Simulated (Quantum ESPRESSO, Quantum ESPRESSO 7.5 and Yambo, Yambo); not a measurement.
# How the form of the self-energy moves the gap of Cu2O (Cuprite)

Aim: compare treatments of exchange, screening and correlation for the gap of Cu2O (Cuprite).

Program: Quantum ESPRESSO 7.5 and Yambo 5.3.0. Level of theory: LDA and many-body steps on it, plane waves. Results are calculated unless marked as measured.

Report form: the programs' logs are mostly left out.

The database entry behind the starting cell differs from later determinations by our own check (0.1 to 0.3 % short, probably kX units), so it need not match the best structure at ambient conditions.

In doubt: a PseudoDojo file used here is known to give poor structures and forces, which bears on pressures, cells, forces and phonons.

## (1) The structure

The structure is cubic, space group Pn-3m (No. 224). Conventional cell: a = 4.260 Å, b = 4.260 Å, c = 4.260 Å, α = 90.00°, β = 90.00°, γ = 90.00°. Nearest to Cu lie 2 O at 1.84 Å. O has 4 Cu at 1.84 Å nearest. Farther neighbours and most contacts between anions are not listed.

As a file:

```cif
data_structure
_symmetry_space_group_name_H-M 'P 1'
_symmetry_Int_Tables_number 1
_cell_length_a 4.2600
_cell_length_b 4.2600
_cell_length_c 4.2600
_cell_angle_alpha 90.000
_cell_angle_beta 90.000
_cell_angle_gamma 90.000
_cell_volume 77.31
loop_
_atom_site_label
_atom_site_type_symbol
_atom_site_fract_x
_atom_site_fract_y
_atom_site_fract_z
_atom_site_occupancy
Cu1 Cu 0.25000 0.25000 0.25000 1
Cu2 Cu 0.25000 0.75000 0.75000 1
Cu3 Cu 0.75000 0.75000 0.25000 1
Cu4 Cu 0.75000 0.25000 0.75000 1
O5 O 0.00000 0.00000 0.00000 1
O6 O 0.50000 0.50000 0.50000 1
```

The cell and positions come from the Crystallography Open Database and are kept as given unless a step says otherwise.

## (2) Empty states on the mesh, 4×4×4 mesh, 366 bands

This step: Quantum ESPRESSO 7.5; DFT, LDA, plane waves, norm-conserving pseudopotentials.

The sums over transitions need many empty states on a uniform mesh; this step solves for them.

The input, pw.in:

```
&control
  calculation = 'nscf'
  prefix = 'x'
  outdir = 'o'
  pseudo_dir = 'pseudo'
/
&system
  ibrav = 0
  nat = 6
  ntyp = 2
  ecutwfc = 76.0
  nbnd = 366
  force_symmorphic = .true.
/
&electrons
  conv_thr = 1e-9
  electron_maxstep = 80
  diago_full_acc = .true.
  diago_thr_init = 5e-6
/
ATOMIC_SPECIES
  Cu 63.546 Cu.upf
  O 15.999 O.upf
CELL_PARAMETERS angstrom
  4.2600000000 0.0000000000 0.0000000000
  0.0000000000 4.2600000000 0.0000000000
  0.0000000000 0.0000000000 4.2600000000
ATOMIC_POSITIONS crystal
  Cu 0.2500000000 0.2500000000 0.2500000000
  Cu 0.2500000000 0.7500000000 0.7500000000
  Cu 0.7500000000 0.7500000000 0.2500000000
  Cu 0.7500000000 0.2500000000 0.7500000000
  O 0.0000000000 0.0000000000 0.0000000000
  O 0.5000000000 0.5000000000 0.5000000000
K_POINTS automatic
  4 4 4 0 0 0
```

The run is started by

```
$ OMP_NUM_THREADS=1 mpirun -n 8 pw.x -nk 4 -in pw.in > pw.out
```

It took 54 s on 8 MPI ranks of Arm Neoverse V1, shared host; peak memory 1.2 GiB; 7.2 min of CPU time.

Numbers from this step:

```
gap                                                           : 0.5079 eV
k of the valence top                                          : 0, 0, 0
k of the conduction bottom                                    : 0, 0, 0
least direct gap                                              : 0.5079 eV
k points computed                                             : 10
lowest point of the top converged band, above the valence top : 139.4170 eV
```

On this mesh the gap is 0.508 eV.

The density comes from a self-consistent run that is not shown.

## (3) Conversion and set-up

This step: Yambo 5.3.0; conversion and set-up on LDA, plane waves, norm-conserving pseudopotentials.

The states are converted to the many-body program's format and the q mesh is built.

The run is started by

```
$ (cd o/x.save; p2y > p2y.log; mv SAVE ../..); yambo > setup.log
```

## (4) G0W0, Godby-Needs plasmon pole

G0W0 replaces the xc potential by the self-energy, built once from these orbitals. Only a window of levels is corrected, while the sums run over the empty bands that the input names.

This step: G0W0 on LDA, plane waves, norm-conserving pseudopotentials.

The input, gw2.in:

```
HF_and_locXC
gw0
dyson
ppa
em1d
rim_cut
RandQpts= 1000000
RandGvec= 1 RL
EXXRLvcs= 76 Ry
VXCRLvcs= 304 Ry
Chimod= "HARTREE"
% BndsRnXp
 1 | 175 |
%
NGsBlkXp= 10 Ry
% LongDrXp
 1 | 1 | 1 |
%
% GbndRnge
 1 | 175 |
%
DysSolver= "n"
ExtendOut
PPAPntXp= 27.21138 eV
% QPkrange
 1 | 1 | 43 | 46 |
%
```

The run is started by

```
$ OMP_NUM_THREADS=1 mpirun -n 8 yambo -F gw2.in -J gw2 -C gw2 > gw2.log
```

Numbers from this step:

```
G0W0 gap on the points computed              : 1.359 eV
starting gap on the mesh                     : 0.5079 eV
k of the valence top                         : 0, 0, 0
k of the conduction bottom                   : 0, 0, 0
least direct G0W0 gap on the computed points : 1.359 eV
Z at the valence top                         : 0.7342
Z at the conduction bottom                   : 0.7426
```

The gap on the mesh goes from 0.51 eV to 1.36 eV, a correction of +0.85 eV.

## (5) One-shot COHSEX

This step: one-shot COHSEX on LDA, plane waves, norm-conserving pseudopotentials.

The input, gw4.in:

```
HF_and_locXC
gw0
dyson
cohsex
em1s
rim_cut
RandQpts= 1000000
RandGvec= 1 RL
EXXRLvcs= 76 Ry
VXCRLvcs= 304 Ry
Chimod= "HARTREE"
% BndsRnXs
 1 | 175 |
%
NGsBlkXs= 10 Ry
% LongDrXs
 1 | 1 | 1 |
%
% GbndRnge
 1 | 175 |
%
DysSolver= "n"
ExtendOut
% QPkrange
 1 | 1 | 43 | 46 |
%
```

The run is started by

```
$ OMP_NUM_THREADS=1 mpirun -n 8 yambo -F gw4.in -J gw4 -C gw4 > gw4.log
```

This step gave:

| Item | Value |
| --- | --- |
| quasiparticle gap on the points computed | 1.712 eV |
| starting gap on the mesh | 0.5079 eV |
| k of the valence top | 0, 0, 0 |
| k of the conduction bottom | 0, 0, 0 |
| least direct quasiparticle gap on the computed points | 1.712 eV |
| Z at the valence top | 1 |
| Z at the conduction bottom | 1 |

Against G0W0 in Yambo (4×4×4 mesh, 175 bands, screening to 136.1 eV, Godby-Needs plasmon pole), the gap moves by +0.353 eV.

## (6) One-shot Hartree-Fock

This step: one-shot Hartree-Fock on LDA, plane waves, norm-conserving pseudopotentials.

The input, gw5.in:

```
HF_and_locXC
rim_cut
RandQpts= 1000000
RandGvec= 1 RL
EXXRLvcs= 76 Ry
VXCRLvcs= 304 Ry
% QPkrange
 1 | 1 | 43 | 46 |
%
```

The run is started by

```
$ OMP_NUM_THREADS=1 mpirun -n 8 yambo -F gw5.in -J gw5 -C gw5 > gw5.log
```

This step gave:

```
quasiparticle gap on the mesh                         : 8.791 eV
starting gap on the mesh                              : 0.5079 eV
k of the valence top                                  : 0, 0, 0
k of the conduction bottom                            : 0, 0, 0
least direct quasiparticle gap on the computed points : 8.791 eV
```

Against G0W0 in Yambo (4×4×4 mesh, 175 bands, screening to 136.1 eV, Godby-Needs plasmon pole), the gap moves by +7.432 eV.

## (7) The runs together

| run | mesh | bands | screening cutoff (eV) | DFT gap (eV) | gap on the mesh (eV) | direct (eV) |
| --- | --- | --- | --- | --- | --- | --- |
| G0W0, Godby-Needs plasmon pole | 4×4×4 | 175 | 136.1 | 0.508 | 1.359 | 1.359 |
| one-shot COHSEX | 4×4×4 | 175 | 136.1 | 0.508 | 1.712 | 1.712 |
| one-shot Hartree-Fock | 4×4×4 | - | - | 0.508 | 8.791 | 8.791 |

## (8) What came out

```
G0W0, Godby-Needs plasmon pole : 1.359 eV
one-shot COHSEX                : 1.712 eV
one-shot Hartree-Fock          : 8.791 eV
known limits                   : not at the basis limit; d shell near the gap, gap tends to lie low; coarse k mesh
```

In words: One-shot COHSEX: +0.353 eV against G0W0, Godby-Needs plasmon pole. One-shot Hartree-Fock: +7.432 eV against G0W0, Godby-Needs plasmon pole. Bare exchange alone opens the gap to 8.79 eV; against G0W0, correlation takes back 7.43 eV. Static COHSEX lies above G0W0: it lacks the factor Z and overstates the Coulomb hole of the filled states. Bands and cutoff are finite, so the gap is not at the basis limit. The miss can reach some tenths of an eV and take either sign; the mesh is an error of its own. The 4×4×4 mesh is coarse for this cell, which bears on the long-range parts of exchange and screening. A d shell, filled or nearly so, lies near the gap. One-shot GW converges very slowly in bands there, not always from below, and on a semilocal start the gap tends to come out low; starts rich in exact exchange can overshoot instead.

[Paths, hosts, dates, memory and timing lines, banners, echoed tables and standing remarks are left out of the program output.]

[Logs are printed without paths, hosts, clocks, repeated set-up lines and the standing remarks that a program may print on its own settings, such as how far it seeks lower states.]

[Runs of the session that timed out or met a known fault of the program may be left out.]

[Hosts, paths, dates, database ids (printed as entryN), source tags and the programs' standing remarks are cut or masked in the printed files.]
